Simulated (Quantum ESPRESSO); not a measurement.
## SrC2 (I4/mmm): zone-centre phonons

Which modes does SrC2 (I4/mmm) have at the zone centre?

Calculated with Quantum ESPRESSO 7.5; DFT LDA, scalar-relativistic, plane waves, GBRV ultrasoft pseudopotentials.

## Step 1: The structure

It takes space group I4/mmm (No. 139, tetragonal). The conventional cell has a = 4.114 Å, b = 4.114 Å, c = 6.766 Å, α = 90.00°, β = 90.00°, γ = 90.00°. Nearest to Sr lie 10 C at 2.79 to 2.97 Å. Nearest to C lie 1 C at 1.19 Å and 5 Sr at 2.79 to 2.97 Å. Farther neighbours are not listed.

## Step 2: A probe with smearing

Before anything dear is run, a loose run with smearing shows whether this is a metal and how far the cell is from rest.

probe.in reads:

```
 &control
    calculation='scf',
    prefix='x',
    outdir='./tmp',
    pseudo_dir='./pseudo',
    tprnfor=.true.,
    tstress=.true.,
    verbosity='high',
 /
 &system
    ibrav=0,
    nat=3,
    ntyp=2,
    ecutwfc=45.0,
    ecutrho=270.0,
    occupations='smearing',
    smearing='gaussian',
    degauss=0.01,
 /
 &electrons
    conv_thr=1.0d-07,
    mixing_beta=0.7,
    electron_maxstep=100,
 /
ATOMIC_SPECIES
 Sr     87.6200  Sr.upf
 C      12.0110  C.upf
CELL_PARAMETERS angstrom
    -2.057150000    2.057150000    3.383000000
     2.057150000   -2.057150000    3.383000000
     2.057150000    2.057150000   -3.383000000
ATOMIC_POSITIONS crystal
 Sr     0.000000000   0.000000000   0.000000000
 C      0.412000000   0.412000000   0.000000000
 C      0.588000000   0.588000000   0.000000000
K_POINTS automatic
 6 6 6 0 0 0
```

Run with:

```bash
OMP_NUM_THREADS=1 mpirun -n 8 pw.x -nk 8 -in probe.in > probe.out
```

What it wrote:

```text
[banners, grids, parts of the stress and lines that vanish by symmetry left out]
Program PWSCF v.7.5
     Message from routine setup:
     using ibrav=0 with symmetry is DISCOURAGED, use correct ibrav instead
[...]
kinetic-energy cutoff     =      45.0000  Ry
     charge density cutoff     =     270.0000  Ry
     scf convergence threshold =      1.0E-07
[...]
Exchange-correlation= SLA  PZ   NOGX NOGC
                           (   1   1   0   0   0   0   0)
[...]
16 Sym. Ops., with inversion, found
[...]
(     0          1          0      )
                  (     0          0          1      )
[...]
(  0.0000000  1.0000000  0.0000000 )
                  (  0.0000000  0.0000000  1.0000000 )
[...]
(     1          0          0      )
                  (    -1         -1         -1      )
[...]
(    -1         -1         -1      )
                  (     0          1          0      )
[...]
( -1.0000000 -0.0000000 -0.0000000 )
                  ( -0.0000000  0.0000000 -1.0000000 )
[...]
number of k points=    30  Gaussian smearing, width (Ry)=  0.0100
[...]
End of self-consistent calculation
[...]
the Fermi energy is     5.1875 ev
!    total energy              =     -93.22120395 Ry
[...]
convergence has been achieved in   7 iterations
[...]
atom    1 type  1   force =     0.00000000    0.00000000    0.00000000
     atom    2 type  2   force =    -0.00000000   -0.00000000   -0.24729636
     atom    3 type  2   force =    -0.00000000   -0.00000000    0.24729636
[...]
Total force =     0.349730     Total SCF correction =     0.000095
[...]
total   stress  (Ry/bohr**3)                   (kbar)     P=       27.98
[...]
XML data file, charge density, pseudopotentials, collected wavefunctions

   JOB DONE.
```

It took 3.6 s on 8 MPI ranks of Intel Xeon 6975P-C (Granite Rapids), shared host; 26 s of CPU time.

Numbers from this step:

```
volume per atom   : 19.09 Å³
pressure          : 2.798 GPa
gap on the k-mesh : 1.798 eV
```

A gap of 1.8 eV opens on this mesh, so the crystal is taken as an insulator; the start stands at 2.8 GPa.

## Step 3: Relaxing the cell and atoms

Frequencies change by per cents with a per cent of volume, so the structure is first brought to rest at this level of theory.

relax.in reads:

```
 &control
    calculation='vc-relax',
    prefix='x',
    outdir='./tmp',
    pseudo_dir='./pseudo',
    tprnfor=.true.,
    tstress=.true.,
    forc_conv_thr=2.0d-05,
    etot_conv_thr=1.0d-07,
    nstep=40,
 /
 &system
    ibrav=0,
    nat=3,
    ntyp=2,
    ecutwfc=45.0,
    ecutrho=270.0,
    occupations='fixed',
    nbnd=11,
 /
 &electrons
    conv_thr=1.0d-11,
    mixing_beta=0.7,
    electron_maxstep=100,
 /
 &ions
 /
 &cell
    press_conv_thr=0.1,
 /
ATOMIC_SPECIES
 Sr     87.6200  Sr.upf
 C      12.0110  C.upf
CELL_PARAMETERS angstrom
    -2.057150000    2.057150000    3.383000000
     2.057150000   -2.057150000    3.383000000
     2.057150000    2.057150000   -3.383000000
ATOMIC_POSITIONS crystal
 Sr     0.000000000   0.000000000   0.000000000
 C      0.412000000   0.412000000   0.000000000
 C      0.588000000   0.588000000   0.000000000
K_POINTS automatic
 8 8 8 0 0 0
```

Run with:

```bash
OMP_NUM_THREADS=1 mpirun -n 8 pw.x -nk 8 -in relax.in > relax.out
```

What it wrote:

```text
[banners, grids, parts of the stress and lines that vanish by symmetry left out]
[banner, memory and clock lines left out]
Program PWSCF v.7.5

[...]
kinetic-energy cutoff     =      45.0000  Ry
     charge density cutoff     =     270.0000  Ry
     scf convergence threshold =      1.0E-11
[...]
energy convergence thresh.=      1.0E-07
     force convergence thresh. =      2.0E-05
     press convergence thresh. =      1.0E-01
     Exchange-correlation= SLA  PZ   NOGX NOGC
                           (   1   1   0   0   0   0   0)
[...]
16 Sym. Ops., with inversion, found
[...]
number of k points=    59
[...]
End of self-consistent calculation
[...]
highest occupied, lowest unoccupied level (ev):     4.4119    6.1953
!    total energy              =     -93.22120518 Ry
[...]
convergence has been achieved in  11 iterations
[...]
atom    1 type  1   force =     0.00000000    0.00000000   -0.00000000
     atom    2 type  2   force =    -0.00000000   -0.00000000   -0.24728358
     atom    3 type  2   force =    -0.00000000    0.00000000    0.24728358
     Total force =     0.349712     Total SCF correction =     0.000002
[...]
total   stress  (Ry/bohr**3)                   (kbar)     P=       27.94
[...]
number of bfgs steps    =   0
[...]
CELL_PARAMETERS (angstrom)
[...]
ATOMIC_POSITIONS (crystal)
Sr               0.0000000000        0.0000000000        0.0000000000
C                0.3926596457        0.3926596457        0.0000000000
C                0.6073403543        0.6073403543       -0.0000000000
[...]
New effective cutoffs (rho, wfc):  273.09   45.62
[...]
End of self-consistent calculation
[...]
highest occupied, lowest unoccupied level (ev):     4.5812    5.2623
!    total energy              =     -93.13366836 Ry
[...]
convergence has been achieved in  11 iterations
[...]
atom    1 type  1   force =    -0.00000000   -0.00000000   -0.00000000
     atom    2 type  2   force =    -0.00000000    0.00000000    0.35187924
     atom    3 type  2   force =    -0.00000000   -0.00000000   -0.35187924
     Total force =     0.497632     Total SCF correction =     0.000000
[...]
total   stress  (Ry/bohr**3)                   (kbar)     P=     -150.47
[...]
number of bfgs steps    =   1
[...]
CELL_PARAMETERS (angstrom)
[...]
ATOMIC_POSITIONS (crystal)
[...]
number of bfgs steps    =   8
[...]
highest occupied, lowest unoccupied level (ev):     5.1903    6.4620
!    total energy              =     -93.23907256 Ry
[...]
convergence has been achieved in   6 iterations
[...]
atom    2 type  2   force =     0.00000000    0.00000000    0.00011825
     atom    3 type  2   force =    -0.00000000   -0.00000000   -0.00011825
     Total force =     0.000167     Total SCF correction =     0.000001
[...]
total   stress  (Ry/bohr**3)                   (kbar)     P=       -0.05
[...]
number of bfgs steps    =   9
[...]
small trust_radius: resetting bfgs history
[...]
New effective cutoffs (rho, wfc):  286.35   47.79
[...]
End of self-consistent calculation
[...]
highest occupied, lowest unoccupied level (ev):     5.1903    6.4626
!    total energy              =     -93.23907254 Ry
[...]
convergence has been achieved in   6 iterations
[...]
atom    1 type  1   force =    -0.00000000   -0.00000000   -0.00000000
     atom    2 type  2   force =     0.00000000    0.00000000   -0.00029437
     atom    3 type  2   force =    -0.00000000   -0.00000000    0.00029437
     Total force =     0.000416     Total SCF correction =     0.000000
[...]
total   stress  (Ry/bohr**3)                   (kbar)     P=        0.09
[...]
number of bfgs steps    =  10
[...]
resetting bfgs history
     Message from routine bfgs:
[...]
CELL_PARAMETERS (angstrom)
[...]
ATOMIC_POSITIONS (crystal)
[...]
New effective cutoffs (rho, wfc):  286.35   47.79
[...]
End of self-consistent calculation
[...]
highest occupied, lowest unoccupied level (ev):     5.1903    6.4627
!    total energy              =     -93.23907252 Ry
[...]
convergence has been achieved in   5 iterations
[...]
atom    1 type  1   force =    -0.00000000   -0.00000000    0.00000000
     atom    2 type  2   force =    -0.00000000   -0.00000000   -0.00036970
     atom    3 type  2   force =    -0.00000000   -0.00000000    0.00036970
     Total force =     0.000523     Total SCF correction =     0.000000
[...]
total   stress  (Ry/bohr**3)                   (kbar)     P=        0.11
[...]
Message from routine bfgs:
[...]
bfgs failed after  13 scf cycles and  10 bfgs steps, convergence not achieved
[...]
End of BFGS Geometry Optimization
     Final enthalpy           =     -93.2390725221 Ry
     File ./tmp/x.bfgs deleted, as requested
[...]
CELL_PARAMETERS (angstrom)
[...]
ATOMIC_POSITIONS (crystal)
[...]
C                0.4061875419        0.4061875419        0.0000000000
C                0.5938124581        0.5938124581        0.0000000000
[...]
XML data file, charge density, pseudopotentials, collected wavefunctions
```

The job ended after 34 s (8 MPI ranks).

The run stopped without converging: the BFGS search stopped short of its thresholds.

## Step 4: Results

```yaml
last_step: not converged: the BFGS search stopped short of its thresholds
```

**Reading.** The chain ended before any phonons were found, so nothing is said of the vibrations.

[Host names and launcher messages were left out of these logs when they were recorded.]

[Logs are printed without paths, hosts, clocks, repeated set-up lines and the standing remarks that a program may print on its own settings, such as how far it seeks lower states.]

[Hosts, paths, dates, database ids (printed as entryN), source tags and the programs' standing remarks are cut or masked in the printed files.]
